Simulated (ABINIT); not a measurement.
**Optical response of CsBr**

Wanted: where CsBr starts to absorb, how strongly, and its refractive index. The cell comes from an older database entry, whose edges can differ from later determinations, mostly by under a per cent.

Method: DFT, PBE, plane waves with norm-conserving potentials (PseudoDojo), scalar-relativistic, independent-particle linear optical response without local fields, in ABINIT 10.8.3.

The database entry behind the starting cell differs from later determinations by our own check (0.1 to 0.3 % short, probably kX units), so it need not match the best structure at ambient conditions.

### Step 1. The starting structure

Symmetry: Pm-3m, No. 221, cubic system. The conventional cell has a = 4.286 Å, b = 4.286 Å, c = 4.286 Å, α = 90.00°, β = 90.00°, γ = 90.00°. Nearest to Cs lie 8 Br at 3.71 Å. Br has 8 Cs at 3.71 Å nearest. Farther neighbours and most contacts between anions are not listed.

### Step 2. Ground state, bands and velocity matrix elements

First the ground state: is it a metal or has it a gap?

This step: DFT, PBE, plane waves with norm-conserving potentials (PseudoDojo), scalar-relativistic, ground state, bands at fixed density and velocity matrix elements (ABINIT 10.8.3).

Contents of run.abi:

```
# ground state, bands on a dense mesh, and the derivatives d/dk of the wave functions
ndtset 3

ngkpt1 5 5 5
shiftk1 0.0 0.0 0.0
tolvrs1 1.0d-12
nband1 12
prtden1 1

iscf2 -2
getden2 1
ngkpt2 8 8 8
shiftk2 0.0 0.0 0.0
kptopt2 1
nband2 43
nbdbuf2 4
tolwfr2 1.0d-14

optdriver3 8
wfk_task3 "wfk_ddk"
prtevk3 1
getwfk3 2
getden3 1
iscf3 -2
ngkpt3 8 8 8
shiftk3 0.0 0.0 0.0
kptopt3 1
nband3 43

nshiftk 1
occopt 3
tsmear 0.001837
ecut 35.0
nstep 80
iomode 3
chksymbreak 0
chkprim 0
chksymtnons 0
acell 3*1.0 Angstrom
rprim
  4.286000000000 0.000000000000 0.000000000000
  0.000000000000 4.286000000000 0.000000000000
  0.000000000000 0.000000000000 4.286000000000
natom 2
ntypat 2
znucl 55 35
typat 1 2
xred
  0.000000000000 0.000000000000 0.000000000000
  0.500000000000 0.500000000000 0.500000000000
pseudos "Cs.upf, Br.upf"
```

On the command line:

```sh
mpirun -n 4 abinit run.abi
```

Numbers of over 12 decimals in the logs are rounded to 6 here.

The log of the run:

```text
DATASET    1 : space group Pm -3 m (#221); Bravais cP (primitive cubic)
 DATASET    2 : space group Pm -3 m (#221); Bravais cP (primitive cubic)
 DATASET    3 : space group Pm -3 m (#221); Bravais cP (primitive cubic)
            ngfft          45      45      45
                         0.06400    0.19200    0.19200    0.06400
                         0.04688    0.04688    0.02344    0.02344    0.04688    0.02344
                         0.02344    0.02344    0.00586    0.01563    0.04688    0.04688
                         0.02344    0.04688    0.09375    0.04688    0.04688    0.04688
                         0.01172    0.01563    0.04688    0.02344    0.04688    0.04688
                         0.01172    0.01563    0.02344    0.01172    0.00195
                         0.04688    0.04688    0.02344    0.02344    0.04688    0.02344
                         0.02344    0.02344    0.00586    0.01563    0.04688    0.04688
                         0.02344    0.04688    0.09375    0.04688    0.04688    0.04688
                         0.01172    0.01563    0.04688    0.02344    0.04688    0.04688
                         0.01172    0.01563    0.02344    0.01172    0.00195
== DATASET  1 ==================================================================
 Real(R)+Recip(G) space primitive vectors, cartesian coordinates (Bohr,Bohr^-1):
 R(1)=  8.0993662  0.0000000  0.0000000  G(1)=  0.1234665  0.0000000  0.0000000
 R(2)=  0.0000000  8.0993662  0.0000000  G(2)=  0.0000000  0.1234665  0.0000000
 R(3)=  0.0000000  0.0000000  8.0993662  G(3)=  0.0000000  0.0000000  0.1234665
 Unit cell volume ucvol=  5.3131625E+02 bohr^3
 Angles (23,13,12)=  9.00000000E+01  9.00000000E+01  9.00000000E+01 degrees
 getcut: wavevector=  0.0000  0.0000  0.0000  ngfft=  45  45  45
     iter   Etot(hartree)      deltaE(h)  residm     vres2
 ETOT  1  -39.219270640557    -3.922E+01 3.016E-02 1.391E+02
 ETOT  2  -39.238923564396    -1.965E-02 7.122E-03 3.466E+00
 ETOT  3  -39.239224628184    -3.011E-04 1.223E-03 8.075E-01
 ETOT  4  -39.239268161745    -4.353E-05 4.418E-03 1.357E-02
 ETOT  5  -39.239269175151    -1.013E-06 5.608E-04 4.085E-04
 ETOT  6  -39.239269237371    -6.222E-08 8.494E-04 1.152E-05
 ETOT  7  -39.239269242220    -4.849E-09 3.089E-04 2.303E-07
 ETOT  8  -39.239269242694    -4.741E-10 3.591E-04 2.648E-08
 ETOT  9  -39.239269242743    -4.975E-11 1.108E-04 1.847E-09
 ETOT 10  -39.239269242749    -5.592E-12 1.151E-04 2.154E-10
 ETOT 11  -39.239269242750    -1.243E-12 3.457E-05 8.011E-12
 ETOT 12  -39.239269242750     4.547E-13 3.428E-05 1.717E-13
 At SCF step   12       vres2   =  1.72E-13 < tolvrs=  1.00E-12 =>converged.
 Cartesian components of stress tensor (hartree/bohr^3)
  sigma(1 1)= -3.48831599E-05  sigma(3 2)=  0.00000000E+00
  sigma(2 2)= -3.48831599E-05  sigma(3 1)=  0.00000000E+00
  sigma(3 3)= -3.48831599E-05  sigma(2 1)=  0.00000000E+00
 Mean square residual over all n,k,spin=   48.727E-08; max=  34.283E-06
 Fermi (or HOMO) energy (hartree) =   0.14820   Average Vxc (hartree)=  -0.30060
 Eigenvalues (hartree) for nkpt=  10  k points:
 kpt#   1, nband= 12, wtk=  0.00800, kpt=  0.0000  0.0000  0.0000 (reduced coord)
  -0.67625   -0.40435   -0.18346   -0.18346   -0.18346    0.05015    0.05015    0.05015
   0.21653    0.23133    0.23133    0.38628
   2.00000    2.00000    2.00000    2.00000    2.00000    2.00000    2.00000    2.00000
   0.00000    0.00000    0.00000    0.00000
kinetic             :  9.59188555552718E+00
hartree             :  4.41337532643792E+00
xc                  : -1.21209534745863E+01
Ewald energy        : -2.90079862032438E+01
psp_core            :  1.03788208320150E+00
local_psp           : -1.85942004981935E+01
non_local_psp       :  5.44072796810723E+00
internal            : -3.92392692427497E+01
'-kT*entropy'       :  1.25262822077192E-15
total_energy        : -3.92392692427497E+01
total_energy_eV     : -1.06775491137451E+03
 Cartesian components of stress tensor (hartree/bohr^3)
  sigma(1 1)= -3.48831599E-05  sigma(3 2)=  0.00000000E+00
  sigma(2 2)= -3.48831599E-05  sigma(3 1)=  0.00000000E+00
  sigma(3 3)= -3.48831599E-05  sigma(2 1)=  0.00000000E+00
-Cartesian components of stress tensor (GPa)         [Pressure=  1.0263E+00 GPa]
== DATASET  2 ==================================================================
 Real(R)+Recip(G) space primitive vectors, cartesian coordinates (Bohr,Bohr^-1):
 R(1)=  8.0993662  0.0000000  0.0000000  G(1)=  0.1234665  0.0000000  0.0000000
 R(2)=  0.0000000  8.0993662  0.0000000  G(2)=  0.0000000  0.1234665  0.0000000
 R(3)=  0.0000000  0.0000000  8.0993662  G(3)=  0.0000000  0.0000000  0.1234665
 Unit cell volume ucvol=  5.3131625E+02 bohr^3
 Angles (23,13,12)=  9.00000000E+01  9.00000000E+01  9.00000000E+01 degrees
 getcut: wavevector=  0.0000  0.0000  0.0000  ngfft=  45  45  45
 Mean square residual over all n,k,spin=   61.041E-16; max=  99.901E-16
 Eigenvalues (hartree) for nkpt=  35  k points:
 kpt#   1, nband= 43, wtk=  0.00195, kpt=  0.0000  0.0000  0.0000 (reduced coord)
  -0.67625   -0.40435   -0.18346   -0.18346   -0.18346    0.05015    0.05015    0.05015
   0.21653    0.23133    0.23133    0.38628    0.38628    0.38628    0.49577    0.49577
   0.52648    0.52648    0.52648    0.55577    0.55577    0.55577    0.61067    0.64031
   0.64031    0.64031    0.70789    0.70789    0.70789    0.76588    0.78410    0.78410
   0.78410    0.92843    0.92843    0.94312    1.03935    1.03935    1.03935    1.05241
== DATASET  3 ==================================================================
            ngfft          45      45      45
                         0.06400    0.19200    0.19200    0.06400
                         0.04688    0.04688    0.02344    0.02344    0.04688    0.02344
                         0.02344    0.02344    0.00586    0.01563    0.04688    0.04688
                         0.02344    0.04688    0.09375    0.04688    0.04688    0.04688
                         0.01172    0.01563    0.04688    0.02344    0.04688    0.04688
                         0.01172    0.01563    0.02344    0.01172    0.00195
                         0.04688    0.04688    0.02344    0.02344    0.04688    0.02344
                         0.02344    0.02344    0.00586    0.01563    0.04688    0.04688
                         0.02344    0.04688    0.09375    0.04688    0.04688    0.04688
                         0.01172    0.01563    0.04688    0.02344    0.04688    0.04688
                         0.01172    0.01563    0.02344    0.01172    0.00195
[shortened to cell, iterations, levels, energies and stress; the echo of variables, forces, comments, warnings and credits are left out]
```

Wall time 80 s (4 MPI ranks of Intel Xeon Platinum 8375C at 2.90GHz (Ice Lake), shared host); peak memory 0.13 GiB; 5.3 min of CPU time.

This step gave:

| Property | Result |
| --- | --- |
| total energy | -39.24 Ha |
| gap on the k-mesh | 4.527 eV |
| direct gap on the mesh | 4.527 eV |

There is a gap, 4.53 eV on this mesh (points off the mesh can give less), so no carriers' term is needed.

### Step 3. Optical response

The spectrum is a sum over vertical transitions between filled and empty bands at the fixed density, so many empty bands are needed.

This step: DFT, PBE, plane waves with norm-conserving potentials (PseudoDojo), scalar-relativistic, independent-particle linear optical response without local fields (ABINIT 10.8.3).

Contents of optic.abi:

```
&FILES
 ddkfile_1 = 'runo_DS3_1_EVK.nc',
 ddkfile_2 = 'runo_DS3_2_EVK.nc',
 ddkfile_3 = 'runo_DS3_3_EVK.nc',
 wfkfile = 'runo_DS2_WFK.nc'
/
&PARAMETERS
 broadening = 0.001837,
 domega = 0.0020212,
 maxomega = 0.80849,
 scissor = 0.0,
 tolerance = 0.002,
 nband_sum = 39
/
&COMPUTATIONS
 num_lin_comp = 1,
 lin_comp = 11,
 num_nonlin_comp = 0,
 num_linel_comp = 0,
 num_nonlin2_comp = 0
/
```

On the command line:

```sh
optic optic.abi
```

The log of the run:

```text

 OPTIC has originally been developed by
 S. Sharma, J. K. Dewhurst and C. Ambrosch-Draxl, Phys. Rev. B 67, 165332 (2003), and
 S. Sharma and C. Ambrosch-Draxl, Physica Scripta T 109 (2004).

 rprimd(bohr)      =   8.09937   0.00000   0.00000
                       0.00000   8.09937   0.00000
                       0.00000   0.00000   8.09937
 natom             =       2
 nkpt,mband        =      35      43
 ecut              =  35.00000 Ha
 newocc: new Fermi energy is       0.123909 , with nelect=     16.000000, Number of bisection calls: 4
 Fermi level: 3.3717  (eV)

 fermie            =   0.12391 Ha   3.37174 eV
 Scissor shift     =   0.00000 Ha
 Tolerance on closeness to singularities     =   0.00200 Ha
 Smearing factor      =   0.00184 Ha
 Will use the antiresonant approximation (meaning that the antiresonant terms are neglected)
 Will not perform the bands decomposition
 linear coeffs to be calculated :
 11
 non-linear coeffs to be calculated :

 electronic part of electro-optic coeffs to be calculated :

 non-linear coeffs (V2) to be calculated :

 linear optic matrix elements will be printed :0
 optic : Call pmat2cart
 No scissor shift to be applied. Returning to main optic routine.
 optic : Call linopt
  linopt            1           1
 calculated the component:           1           1   of dielectric function
  with broadening:         (0.000000,1.83700000000000009E-003)
 and scissors shift:   0.000000
 energy window:   46.683737      eV   1.715596      Ha
 optic : Call nlinopt
 optic : Call linelop
 optic : Call nonlinopt

================================================================================

 Calculation completed.
-
program: optic
version: 10.8.3
start_datetime:
end_datetime:
overall_cpu_time:           0.1
overall_wall_time:           0.1
mpi_procs: 1
omp_threads: 1
...
```

Elapsed: 0.75 s, on 1 thread; peak memory 0.05 GiB.

Read-outs, printed or worked out from the files:

- electronic dielectric constant ε∞, mean over x, y and z (by symmetry where fewer were run): 3.371

The Im ε, E ∥ x has structure finer than the step of the table below, so its rows give means over 0.5 eV, whole bins alone (the curve runs from 0.0550 to 21.9 eV). Peaks (eV: height): 6.27: 6.25, 6.38: 6.39, 6.71: 7.08, 7.15: 4.45, 8.36: 5.39, 12.10: 5.26, 12.48: 6.45.

Sum at mesh points, not converged in k; values under the direct gap are tails of Lorentzian lines. The Im ε, E ∥ x by photon energy; means over each step:

photon energy (eV), Im ε, E ∥ x and a bar:
```
      0.5       0.00 
      1.0       0.00 
      1.5       0.01 
      2.0       0.01 
      2.5       0.01 
      3.0       0.02 
      3.5       0.02 
      4.0       0.04 
      4.5       0.17 #
      5.0       0.67 ###
      5.5       1.54 ########
      6.0       3.46 ##################
      6.5       5.82 ##############################
      7.0       3.57 ##################
      7.5       3.58 ##################
      8.0       3.83 ####################
      8.5       4.66 ########################
      9.0       2.36 ############
      9.5       1.44 #######
     10.0       1.21 ######
     10.5       0.83 ####
     11.0       1.33 #######
     11.5       2.04 ###########
     12.0       4.39 #######################
     12.5       4.03 #####################
     13.0       3.42 ##################
     13.5       3.42 ##################
     14.0       2.68 ##############
     14.5       3.31 #################
     15.0       2.98 ###############
     15.5       2.00 ##########
     16.0       1.45 #######
     16.5       0.95 #####
     17.0       1.07 #####
     17.5       0.75 ####
     18.0       0.98 #####
     18.5       0.89 #####
     19.0       0.83 ####
     19.5       0.49 ##
     20.0       0.45 ##
     20.5       0.40 ##
     21.0       0.36 ##
     21.5       0.38 ##
```

The reflectivity at normal incidence, E ∥ x has structure finer than the step of the table below, so its rows give means over 0.5 eV, whole bins alone (the curve runs from 0.0550 to 21.9 eV). Peaks (eV: height): 15.23: 43.4, 15.45: 39.1, 16.06: 49.3, 16.44: 45.4, 17.27: 39.7, 18.59: 35.8, 19.36: 49.9.

Sum at mesh points, not converged in k. The reflectivity at normal incidence, E ∥ x by photon energy; means over each step:

| photon energy (eV) | reflectivity at normal incidence, E ∥ x (%) |
| --- | --- |
| 0.5 | 8.73 |
| 1.0 | 8.84 |
| 1.5 | 9.02 |
| 2.0 | 9.30 |
| 2.5 | 9.68 |
| 3.0 | 10.2 |
| 3.5 | 11.0 |
| 4.0 | 12.1 |
| 4.5 | 13.8 |
| 5.0 | 16.4 |
| 5.5 | 18.4 |
| 6.0 | 23.2 |
| 6.5 | 26.9 |
| 7.0 | 19.3 |
| 7.5 | 18.4 |
| 8.0 | 19.5 |
| 8.5 | 27.9 |
| 9.0 | 24.0 |
| 9.5 | 10.9 |
| 10.0 | 6.32 |
| 10.5 | 4.65 |
| 11.0 | 8.55 |
| 11.5 | 13.5 |
| 12.0 | 22.3 |
| 12.5 | 24.1 |
| 13.0 | 22.8 |
| 13.5 | 23.5 |
| 14.0 | 21.8 |
| 14.5 | 23.7 |
| 15.0 | 35.9 |
| 15.5 | 36.2 |
| 16.0 | 41.6 |
| 16.5 | 38.1 |
| 17.0 | 29.7 |
| 17.5 | 29.7 |
| 18.0 | 19.3 |
| 18.5 | 28.0 |
| 19.0 | 27.5 |
| 19.5 | 38.3 |
| 20.0 | 26.5 |
| 20.5 | 26.2 |
| 21.0 | 20.0 |
| 21.5 | 21.1 |

The loss function −Im 1/ε at q → 0, E ∥ x has structure finer than the step of the table below, so its rows give means over 0.5 eV, whole bins alone (the curve runs from 0.0550 to 21.9 eV). Peaks (eV: height): 17.65: 1.45, 18.64: 1.32, 19.85: 2.42, 20.13: 2.60, 20.46: 3.19, 20.84: 3.18, 21.67: 3.28.

Sum at mesh points, not converged in k; values under the direct gap are tails of Lorentzian lines. Loss function −Im 1/ε at q → 0, E ∥ x against energy loss; means over each step:

| energy loss (eV) | loss function −Im 1/ε at q → 0, E ∥ x |
| --- | --- |
| 1.0 | 3.1e-4 |
| 1.5 | 4.8e-4 |
| 2.0 | 6.7e-4 |
| 2.5 | 8.9e-4 |
| 3.0 | 0.00116 |
| 3.5 | 0.00152 |
| 4.0 | 0.00218 |
| 4.5 | 0.00737 |
| 5.0 | 0.0215 |
| 5.5 | 0.0406 |
| 6.0 | 0.0589 |
| 6.5 | 0.118 |
| 7.0 | 0.209 |
| 7.5 | 0.177 |
| 8.0 | 0.177 |
| 8.5 | 0.208 |
| 9.0 | 0.430 |
| 9.5 | 0.558 |
| 10.0 | 0.431 |
| 10.5 | 0.229 |
| 11.0 | 0.158 |
| 11.5 | 0.111 |
| 12.0 | 0.156 |
| 12.5 | 0.234 |
| 13.0 | 0.286 |
| 13.5 | 0.281 |
| 14.0 | 0.369 |
| 14.5 | 0.303 |
| 15.0 | 0.287 |
| 15.5 | 0.386 |
| 16.0 | 0.430 |
| 16.5 | 0.700 |
| 17.0 | 0.785 |
| 17.5 | 1.12 |
| 18.0 | 1.04 |
| 18.5 | 0.996 |
| 19.0 | 1.06 |
| 19.5 | 1.48 |
| 20.0 | 2.13 |
| 20.5 | 2.43 |
| 21.0 | 2.68 |
| 21.5 | 2.68 |

At chosen wavelengths:

| wavelength (nm) | n | k | R (%) | 1/α |
| --- | --- | --- | --- | --- |
| 1550 | 1.84 | 0.001 | 8.8 | 159 µm |
| 800 | 1.86 | 0.002 | 9.0 | 40 µm |
| 633 | 1.88 | 0.002 | 9.3 | 23 µm |
| 450 | 1.92 | 0.004 | 9.9 | 10.0 µm |
| 405 | 1.94 | 0.004 | 10.3 | 7.4 µm |
| 308 | 2.07 | 0.010 | 12.1 | 2.5 µm |
| 248 | 2.27 | 0.157 | 15.3 | 125 nm |

Below the direct gap, k and the depth come from the tails of the Lorentzian lines, not from transitions.

Rows near the edge hang on the gap, which this functional as a rule makes too small, and phonon-assisted absorption is left out.

### Step 4. Summary of results

| Quantity | Value |
| --- | --- |
| electronic dielectric constant ε∞, mean over x, y and z (by symmetry where fewer were run) (independent particles) | 3.37 |

In words: At this level (PBE, independent particles) CsBr has ε∞ = 3.37 and n = 1.84 at 1550 nm. On the mesh the gap is 4.53 eV and the least direct gap 4.53 eV. Excitons and phonon-assisted transitions are missing, and so are local fields; PBE gaps are as a rule too small, which pulls the onset down and ε∞ up. Spin-orbit coupling is left out although heavy atoms are present. The sum runs over mesh points 0.18 Å⁻¹ apart with no interpolation, so peaks are partly noise of the mesh and static values carry its error. Besides steps told in other documents, this task had 1 run with a known fault of program or setting; those not told in a step above aren't shown.

[Logs are printed without paths, hosts, clocks, repeated set-up lines and the standing remarks that a program may print on its own settings, such as how far it seeks lower states.]

[Hosts, paths, dates, database ids (printed as entryN), source tags and the programs' standing remarks are cut or masked in the printed files.]
